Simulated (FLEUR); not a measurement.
# Magnetic state of FeS2 (Marcasite) from several starts, part 2 of 3

Wanted: the moments of FeS2 (Marcasite) and the energy of each order that was tried.

FLEUR MaX-R8.1; PBE with U = 4.5 eV on Fe d; all-electron FLAPW, Dirac cores, scalar-relativistic bands.

So far, largest spin moment in the muffin-tin sphere (μB): step 2 (order 1, typed as ferro ++) 2.15.

**3. Run 2 (antiferro q=(1/2,0,0) +-+-)**

Reversing part of the moments tests the sign of the couplings between them.

The cell is doubled to 12 atoms to hold this order. The mesh is halved along the doubled vector, so that both cells sample the same points. The k list default-1 (kpts.xml, not shown) is a Γ-centred 3×4×8 mesh.

inp.xml

```
<?xml version="1.0" encoding="UTF-8" standalone="no"?>
<fleurInput fleurInputVersion="0.39">
   <comment>
      FeS2
   </comment>
   <calculationSetup>
      <cutoffs Kmax="3.92" Gmax="11.8" GmaxXC="11.8" numbands="0"/>
      <scfLoop itmax="120" minDistance="0.0001" maxIterBroyd="15" imix="Anderson" alpha="0.05" precondParam="0.0" spinf="2.0" sdNocoIR="T"/>
      <coreElectrons ctail="T" frcor="F" kcrel="0" coretail_lmax="0"/>
      <xcFunctional name="pbe" relativisticCorrections="F"/>
      <magnetism jspins="2"/>
      <soc l_soc="F" theta="0.0" phi="0.0" spav="F"/>
      <expertModes spex="0" secvar="F"/>
      <geometryOptimization l_f="F" forcealpha="1.0" forcemix="BFGS" epsdisp="0.00001" epsforce="0.00001"/>
      <ldaU l_linMix="F" mixParam="0.05" spinf="1.0"/>
   </calculationSetup>
   <cell>
      <bzIntegration valenceElectrons="112.0" mode="hist" fermiSmearingEnergy="0.00183747">
         <kPointListSelection listName="default-1"/>
         <xi:include xmlns:xi="http://www.w3.org/2001/XInclude" href="kpts.xml"> </xi:include>
      </bzIntegration>
      <xi:include xmlns:xi="http://www.w3.org/2001/XInclude" href="sym.xml"> </xi:include>
      <bulkLattice scale="1.0">
         <bravaisMatrix>
            <row-1>   16.7981534667943215     0.0000000000000000     0.0000000000000000</row-1>
            <row-2>    0.0000000000000000    10.2510083355051584     0.0000000000000000</row-2>
            <row-3>    0.0000000000000000     0.0000000000000000     6.3993685483454401</row-3>
         </bravaisMatrix>
      </bulkLattice>
   </cell>
   <atomSpecies>
      <species name="Iron (Fe) 4.000" element="Fe" atomicNumber="26">
         <mtSphere radius="2.09" gridPoints="691" logIncrement="0.017"/>
         <atomicCutoffs lmax="8" lnonsphr="6"/>
         <electronConfig flipSpins="F">
            <coreConfig>(1s1/2) (2s1/2) (2p1/2) (2p3/2)</coreConfig>
            <valenceConfig>(3s1/2) (3p1/2) (3p3/2) (4s1/2) (3d3/2) (3d5/2)</valenceConfig>
            <stateOccupation state="(3d3/2)" spinUp="2.0" spinDown="0.4"/>
            <stateOccupation state="(3d5/2)" spinUp="3.0" spinDown="0.6"/>
         </electronConfig>
         <energyParameters s="4" p="4" d="3" f="4"/>
         <ldaU l="2" U="4.5" J="0.0" l_amf="F"/>
         <lo type="SCLO" l="0" n="3" eDeriv="0"/>
         <lo type="SCLO" l="1" n="3" eDeriv="0"/>
      </species>
      <species name="Iron (Fe) -4.000" element="Fe" atomicNumber="26">
         <mtSphere radius="2.09" gridPoints="691" logIncrement="0.017"/>
         <atomicCutoffs lmax="8" lnonsphr="6"/>
         <electronConfig flipSpins="F">
            <coreConfig>(1s1/2) (2s1/2) (2p1/2) (2p3/2)</coreConfig>
            <valenceConfig>(3s1/2) (3p1/2) (3p3/2) (4s1/2) (3d3/2) (3d5/2)</valenceConfig>
            <stateOccupation state="(3d3/2)" spinUp="0.4" spinDown="2.0"/>
            <stateOccupation state="(3d5/2)" spinUp="0.6" spinDown="3.0"/>
         </electronConfig>
         <energyParameters s="4" p="4" d="3" f="4"/>
         <ldaU l="2" U="4.5" J="0.0" l_amf="F"/>
         <lo type="SCLO" l="0" n="3" eDeriv="0"/>
         <lo type="SCLO" l="1" n="3" eDeriv="0"/>
      </species>
      <species name="Sulfur (S)" element="S" atomicNumber="16">
         <mtSphere radius="2.04" gridPoints="675" logIncrement="0.017"/>
         <atomicCutoffs lmax="8" lnonsphr="6"/>
         <electronConfig flipSpins="F">
            <coreConfig>(1s1/2) (2s1/2) (2p1/2) (2p3/2)</coreConfig>
            <valenceConfig>(3s1/2) (3p1/2) (3p3/2)</valenceConfig>
            <stateOccupation state="(3p1/2)" spinUp="0.666667" spinDown="0.666667"/>
            <stateOccupation state="(3p3/2)" spinUp="1.333333" spinDown="1.333333"/>
         </electronConfig>
         <energyParameters s="3" p="3" d="3" f="4"/>
      </species>
   </atomSpecies>
   <atomGroups>
      <atomGroup species="Iron (Fe) 4.000">
         <relPos label="                   1">.0000000000 .0000000000 .0000000000</relPos>
         <relPos label="                   3">1.000/4.000 1.000/2.000 1.000/2.000</relPos>
         <force calculate="T" relaxXYZ="TTT"/>
      </atomGroup>
      <atomGroup species="Iron (Fe) -4.000">
         <relPos label="                   2">1.000/2.000 .0000000000 .0000000000</relPos>
         <relPos label="                   4">-1.000/4.000 1.000/2.000 1.000/2.000</relPos>
         <force calculate="T" relaxXYZ="TTT"/>
      </atomGroup>
      <atomGroup species="Sulfur (S)">
         <relPos label="                   5">.1002000000 .3787000000 .0000000000</relPos>
         <relPos label="                  11">.1498000000 -.1213000000 1.000/2.000</relPos>
         <force calculate="T" relaxXYZ="TTT"/>
      </atomGroup>
      <atomGroup species="Sulfur (S)">
         <relPos label="                   6">-.3998000000 .3787000000 .0000000000</relPos>
         <relPos label="                  12">-.3502000000 -.1213000000 1.000/2.000</relPos>
         <force calculate="T" relaxXYZ="TTT"/>
      </atomGroup>
      <atomGroup species="Sulfur (S)">
         <relPos label="                   7">.3998000000 -.3787000000 .0000000000</relPos>
         <relPos label="                  10">-.1498000000 .1213000000 1.000/2.000</relPos>
         <force calculate="T" relaxXYZ="TTT"/>
      </atomGroup>
      <atomGroup species="Sulfur (S)">
         <relPos label="                   8">-.1002000000 -.3787000000 .0000000000</relPos>
         <relPos label="                   9">.3502000000 .1213000000 1.000/2.000</relPos>
         <force calculate="T" relaxXYZ="TTT"/>
      </atomGroup>
   </atomGroups>
   <output dos="F" band="F" slice="F">
      <bandDOS minEnergy="-.5*Htr" maxEnergy="0.5*Htr" sigma="0.015" storeEVData="T"/>
      <plotting iplot="0" polar="F">
         <plot TwoD="T" vec1="  1.0  0.0  0.0" vec2="  0.0  1.0  0.0" vec3="  0.0  0.0  1.0" zero="  0.0  0.0  0.0" file="plot"/>
      </plotting>
      <moessbauerParams electricFieldGradient="F" isomerShift="F" coreHyperfine="F" valenceHyperfine="F"/>
   </output>
</fleurInput>
```

crystal.txt

```
FeS2
&input film=F cartesian=F /
8.88920000000  0.00000000000  0.00000000000
0.00000000000  5.42460000000  0.00000000000
0.00000000000  0.00000000000  3.38640000000
1.8897261246
1.0 1.0 1.0

12
26 0.00000000000  0.00000000000  0.00000000000 : 4.000
26 0.50000000000  0.00000000000  0.00000000000 : -4.000
26 0.25000000000  0.50000000000  0.50000000000 : 4.000
26 0.75000000000  0.50000000000  0.50000000000 : -4.000
16 0.10020000000  0.37870000000  0.00000000000
16 0.60020000000  0.37870000000  0.00000000000
16 0.39980000000  0.62130000000  0.00000000000
16 0.89980000000  0.62130000000  0.00000000000
16 0.35020000000  0.12130000000  0.50000000000
16 0.85020000000  0.12130000000  0.50000000000
16 0.14980000000  0.87870000000  0.50000000000
16 0.64980000000  0.87870000000  0.50000000000

&kpt div1=3 div2=4 div3=8 gamma=T /
```

The run is started by

```bash
$ OMP_NUM_THREADS=1 inpgen -f crystal.txt > inpgen.log  # inp.xml is then edited as shown
$ OMP_NUM_THREADS=1 mpirun -n 4 fleur_MPI > fleur.log
```

The program printed:

```text
[banner, memory and clock lines left out]
Welcome to FLEUR        (www.flapw.de)
      MaX-Release 8.1          (www.max-centre.eu)

 ========== k-point set info ==========
 Selected k-point list: default-1
 k-point list type: mesh
 0 x 0 x 0
 Number of k points: 32

 ------------Calculation Setup---------------------------
 Number of PE/node        :            4
 Number of OMP-threads    :            1
 k-points in parallel     :            4
 pe's per k-point         :            1
 No of k-point loops      :            8
 Eigenvalue solver        :       lapack
 Number of basis functions:         1208
 Approximate size of matrices (H+S) per k-point:         0.043 GB
 no density matrix found ... skipping LDA+U
 Reset of history
 Iteration:     1   Distance:      32.20073372 me/bohr^3
 Iteration:     2   Distance:      20.93966060 me/bohr^3
 Iteration:     3   Distance:      19.31618907 me/bohr^3
 Iteration:     4   Distance:      11.54517903 me/bohr^3
 Iteration:     5   Distance:       2.82174518 me/bohr^3
 Iteration:     6   Distance:       2.75915531 me/bohr^3
 Iteration:     7   Distance:       2.06030771 me/bohr^3
 Iteration:     8   Distance:       2.37342695 me/bohr^3
 Iteration:     9   Distance:       1.84019617 me/bohr^3
 Iteration:    10   Distance:       1.38636849 me/bohr^3
[... 45 iterations left out ...]
 Iteration:    56   Distance:       0.00037747 me/bohr^3
 Iteration:    57   Distance:       0.00035360 me/bohr^3
 Iteration:    58   Distance:       0.00029159 me/bohr^3
 Iteration:    59   Distance:       0.00026764 me/bohr^3
 Iteration:    60   Distance:       0.00025203 me/bohr^3
 Iteration:    61   Distance:       0.00023007 me/bohr^3
 Iteration:    62   Distance:       0.00018543 me/bohr^3
 Iteration:    63   Distance:       0.00013220 me/bohr^3
 Iteration:    64   Distance:       0.00010828 me/bohr^3
 Iteration:    65   Distance:       0.00009544 me/bohr^3

 ********************************************************************
 Run finished successfully
 Stop message:
   all done
 ********************************************************************

--- out.xml (last complete iteration) ---
<iteration numberForCurrentRun="   65" overallNumber="   65">
         [... left out ...]
         <bandgap value="0.0000006574" units="eV"/>
         <sumValenceSingleParticleEnergies value="-48.2065217412" units="Htr"/>
         <FermiEnergy value="0.3873471836" units="Htr"/>
         <valenceDensity>
            <mtCharges spin="1">
               <mtCharge atomType="1" total="8.3219073" s="1.1281178" p="3.1468046" d="4.0316914" f="0.0127886"/>
               <mtCharge atomType="2" total="6.1806287" s="1.1145261" p="3.1312413" d="1.9197683" f="0.0124546"/>
               <mtCharge atomType="3" total="2.0237794" s="0.7287730" p="1.2234353" d="0.0618474" f="0.0076330"/>
               <mtCharge atomType="4" total="2.0931944" s="0.7129633" p="1.3118609" d="0.0609754" f="0.0059101"/>
               <mtCharge atomType="5" total="2.0785605" s="0.7246559" p="1.2809636" d="0.0636148" f="0.0073609"/>
               <mtCharge atomType="6" total="2.0414990" s="0.7115973" p="1.2632874" d="0.0589058" f="0.0061008"/>
            </mtCharges>
            <mtCharges spin="2">
               <mtCharge atomType="1" total="6.1806271" s="1.1145261" p="3.1312412" d="1.9197667" f="0.0124546"/>
               <mtCharge atomType="2" total="8.3219078" s="1.1281179" p="3.1468046" d="4.0316918" f="0.0127886"/>
               <mtCharge atomType="3" total="2.0931958" s="0.7129635" p="1.3118621" d="0.0609755" f="0.0059101"/>
               <mtCharge atomType="4" total="2.0237773" s="0.7287729" p="1.2234335" d="0.0618473" f="0.0076330"/>
               <mtCharge atomType="5" total="2.0414987" s="0.7115972" p="1.2632873" d="0.0589057" f="0.0061008"/>
               <mtCharge atomType="6" total="2.0785613" s="0.7246560" p="1.2809642" d="0.0636148" f="0.0073609"/>
            </mtCharges>
            <spinDependentCharge spin="1" total="56.0000014" interstitial="10.5208628" mtSpheres="45.4791386"/>
            <spinDependentCharge spin="2" total="55.9999986" interstitial="10.5208625" mtSpheres="45.4791361"/>
            <totalCharge value="112.0000000000"/>
         </valenceDensity>
         [... left out ...]
         <magneticMomentsInMTSpheres units="muBohr">
            <globalMagMoment atomType="1" vec="0.00000   0.00000   2.14128"/>
            <localMagMoment atomType="1" vec="0.00000   0.00000   2.14128"/>
            <globalMagMoment atomType="2" vec="0.00000   0.00000  -2.14128"/>
            <localMagMoment atomType="2" vec="0.00000   0.00000  -2.14128"/>
            <globalMagMoment atomType="3" vec="0.00000   0.00000  -0.06942"/>
            <localMagMoment atomType="3" vec="0.00000   0.00000  -0.06942"/>
            <globalMagMoment atomType="4" vec="0.00000   0.00000   0.06942"/>
            <localMagMoment atomType="4" vec="0.00000   0.00000   0.06942"/>
            <globalMagMoment atomType="5" vec="0.00000   0.00000   0.03706"/>
            <localMagMoment atomType="5" vec="0.00000   0.00000   0.03706"/>
            <globalMagMoment atomType="6" vec="0.00000   0.00000  -0.03706"/>
            <localMagMoment atomType="6" vec="0.00000   0.00000  -0.03706"/>
         </magneticMomentsInMTSpheres>
         [... left out ...]
         <totalEnergy value="    -8284.2979217589" units="Htr">
            <sumOfEigenvalues value="    -4707.2652995966">
               <coreElectrons value="-4659.0587778554"/>
               <valenceElectrons value="-48.2065217412"/>
            </sumOfEigenvalues>
            <densityCoulombPotentialIntegral value="-12520.4946451501"/>
            <densityEffectivePotentialIntegral value="-13077.1038878683"/>
            <chargeDenXCDenIntegral value="-429.6269339055"/>
            <FockExchangeEnergyValence value="0.0000000000"/>
            <FockExchangeEnergyCore value="0.0000000000"/>
         [... left out ...]
            <dftUCorrection value="-1.4603515526"/>
            <tkbTimesEntropy value="0.0014566366"/>
            <freeEnergy value="-8284.2993783955"/>
            <extrapolationTo0K value="-8284.2986500772"/>
         </totalEnergy>
         [... left out ...]
         <ldaUDensityMatrixConvergence>
            <distance spin="1" distance="0.000015"/>
            <distance spin="2" distance="0.000014"/>
         </ldaUDensityMatrixConvergence>
         <densityConvergence units="me/bohr^3">
            <chargeDensity spin="1" distance="0.0000633382"/>
            <chargeDensity spin="2" distance="0.0000650733"/>
            <overallChargeDensity distance="0.0000954408"/>
            <spinDensity distance="0.0000859277"/>
         </densityConvergence>
      </iteration>
```

The job ended after 39 min (4 MPI ranks of Arm Neoverse V1, shared host; peak memory 0.82 GiB; 2.6 h of CPU time).

Spin moment in the muffin-tin sphere by atom:

```
atom  spin moment in the muffin-tin sphere (μB)
 Fe1                                       2.14
 Fe2                                      -2.14
 Fe3                                       2.14
 Fe4                                      -2.14
  S5                                      -0.07
  S6                                       0.07
  S7                                       0.04
  S8                                      -0.04
  S9                                      -0.04
 S10                                       0.04
 S11                                      -0.07
 S12                                       0.07
```

Read from the output:

```
free energy                                                       : -225427.2702 eV
program's band gap on this mesh (in a metal only a level spacing) : 6.57e-7 eV
magnetization                                                     : 0 μB
final state                                                       : antiferromagnetic
```

It lies 77.2 meV a seeded atom over the first start, and its largest moment is 2.14 μB against 2.15 μB.

**4. Run 3 (antiferro +-)**

An opposed order shows whether neighbours prefer unlike signs.

The k list default-1 (kpts.xml, not shown) is a Γ-centred 6×4×8 mesh.

inp.xml: that of step 3 with these lines changed.

```diff
@@ -17,3 +17,3 @@
    <cell>
-      <bzIntegration valenceElectrons="112.0" mode="hist" fermiSmearingEnergy="0.00183747">
+      <bzIntegration valenceElectrons="56.0" mode="hist" fermiSmearingEnergy="0.00183747">
          <kPointListSelection listName="default-1"/>
@@ -24,3 +24,3 @@
          <bravaisMatrix>
-            <row-1>   16.7981534667943215     0.0000000000000000     0.0000000000000000</row-1>
+            <row-1>    8.3990767333971608     0.0000000000000000     0.0000000000000000</row-1>
             <row-2>    0.0000000000000000    10.2510083355051584     0.0000000000000000</row-2>
@@ -74,3 +74,2 @@
          <relPos label="                   1">.0000000000 .0000000000 .0000000000</relPos>
-         <relPos label="                   3">1.000/4.000 1.000/2.000 1.000/2.000</relPos>
          <force calculate="T" relaxXYZ="TTT"/>
@@ -78,4 +77,3 @@
       <atomGroup species="Iron (Fe) -4.000">
-         <relPos label="                   2">1.000/2.000 .0000000000 .0000000000</relPos>
-         <relPos label="                   4">-1.000/4.000 1.000/2.000 1.000/2.000</relPos>
+         <relPos label="                   2">1.000/2.000 1.000/2.000 1.000/2.000</relPos>
          <force calculate="T" relaxXYZ="TTT"/>
@@ -83,4 +81,4 @@
       <atomGroup species="Sulfur (S)">
-         <relPos label="                   5">.1002000000 .3787000000 .0000000000</relPos>
-         <relPos label="                  11">.1498000000 -.1213000000 1.000/2.000</relPos>
+         <relPos label="                   3">.2004000000 .3787000000 .0000000000</relPos>
+         <relPos label="                   4">-.2004000000 -.3787000000 .0000000000</relPos>
          <force calculate="T" relaxXYZ="TTT"/>
@@ -88,14 +86,4 @@
       <atomGroup species="Sulfur (S)">
-         <relPos label="                   6">-.3998000000 .3787000000 .0000000000</relPos>
-         <relPos label="                  12">-.3502000000 -.1213000000 1.000/2.000</relPos>
-         <force calculate="T" relaxXYZ="TTT"/>
-      </atomGroup>
-      <atomGroup species="Sulfur (S)">
-         <relPos label="                   7">.3998000000 -.3787000000 .0000000000</relPos>
-         <relPos label="                  10">-.1498000000 .1213000000 1.000/2.000</relPos>
-         <force calculate="T" relaxXYZ="TTT"/>
-      </atomGroup>
-      <atomGroup species="Sulfur (S)">
-         <relPos label="                   8">-.1002000000 -.3787000000 .0000000000</relPos>
-         <relPos label="                   9">.3502000000 .1213000000 1.000/2.000</relPos>
+         <relPos label="                   5">-.2996000000 .1213000000 1.000/2.000</relPos>
+         <relPos label="                   6">.2996000000 -.1213000000 1.000/2.000</relPos>
          <force calculate="T" relaxXYZ="TTT"/>
```

crystal.txt

```
FeS2
&input film=F cartesian=F /
4.44460000000  0.00000000000  0.00000000000
0.00000000000  5.42460000000  0.00000000000
0.00000000000  0.00000000000  3.38640000000
1.8897261246
1.0 1.0 1.0

6
26 0.00000000000  0.00000000000  0.00000000000 : 4.000
26 0.50000000000  0.50000000000  0.50000000000 : -4.000
16 0.20040000000  0.37870000000  0.00000000000
16 0.79960000000  0.62130000000  0.00000000000
16 0.70040000000  0.12130000000  0.50000000000
16 0.29960000000  0.87870000000  0.50000000000

&kpt div1=6 div2=4 div3=8 gamma=T /
```

The program printed:

```text
[banner, memory and clock lines left out]
Welcome to FLEUR        (www.flapw.de)
      MaX-Release 8.1          (www.max-centre.eu)

 ========== k-point set info ==========
 Selected k-point list: default-1
 k-point list type: mesh
 0 x 0 x 0
 Number of k points: 72

 [... set-up left out ...]
 no density matrix found ... skipping LDA+U
 Reset of history
 Iteration:     1   Distance:      29.77269031 me/bohr^3
 Iteration:     2   Distance:      16.13464045 me/bohr^3
 Iteration:     3   Distance:      14.90842132 me/bohr^3
 Iteration:     4   Distance:       7.16652101 me/bohr^3
[...]
[... left out ...]
            <freeEnergy value="-4142.1595041018"/>
            <extrapolationTo0K value="-4142.1592875925"/>
         </totalEnergy>
         [... left out ...]
         <ldaUDensityMatrixConvergence>
            <distance spin="1" distance="0.000009"/>
            <distance spin="2" distance="0.000012"/>
         </ldaUDensityMatrixConvergence>
         <densityConvergence units="me/bohr^3">
            <chargeDensity spin="1" distance="0.0000540920"/>
            <chargeDensity spin="2" distance="0.0000615296"/>
            <overallChargeDensity distance="0.0000906136"/>
            <spinDensity distance="0.0000722000"/>
         </densityConvergence>
      </iteration>
```

Elapsed: 4.5 min, on 4 MPI ranks; peak memory 0.42 GiB.

Spin moment in the muffin-tin sphere by atom:

```
atom  spin moment in the muffin-tin sphere (μB)
 Fe1                                       2.98
 Fe2                                      -2.98
  S3                                       0.00
  S4                                       0.00
  S5                                       0.00
  S6                                       0.00
```

Numbers from this step:

| Item | Value |
| --- | --- |
| free energy | -112713.9022 eV |
| program's band gap on this mesh (in a metal only a level spacing) | 7.83e-6 eV |
| magnetization | 0 μB |
| final state | antiferromagnetic |

It lies 56.4 meV a seeded atom under the first start, and its largest moment is 2.98 μB against 2.15 μB.

(Part 2 of 3 ends here.)

[Logs and program files are shortened in this print: banners, set-up blocks, solver, clock and traceback lines can be left out without a mark of their own.]

[Logs are printed without paths, hosts, clocks, repeated set-up lines and the standing remarks that a program may print on its own settings, such as how far it seeks lower states.]

[Hosts, paths, dates, database ids (printed as entryN), source tags and the programs' standing remarks are cut or masked in the printed files.]

[Where a cell is said to come from a database of computed structures, the database is the Materials Project.]
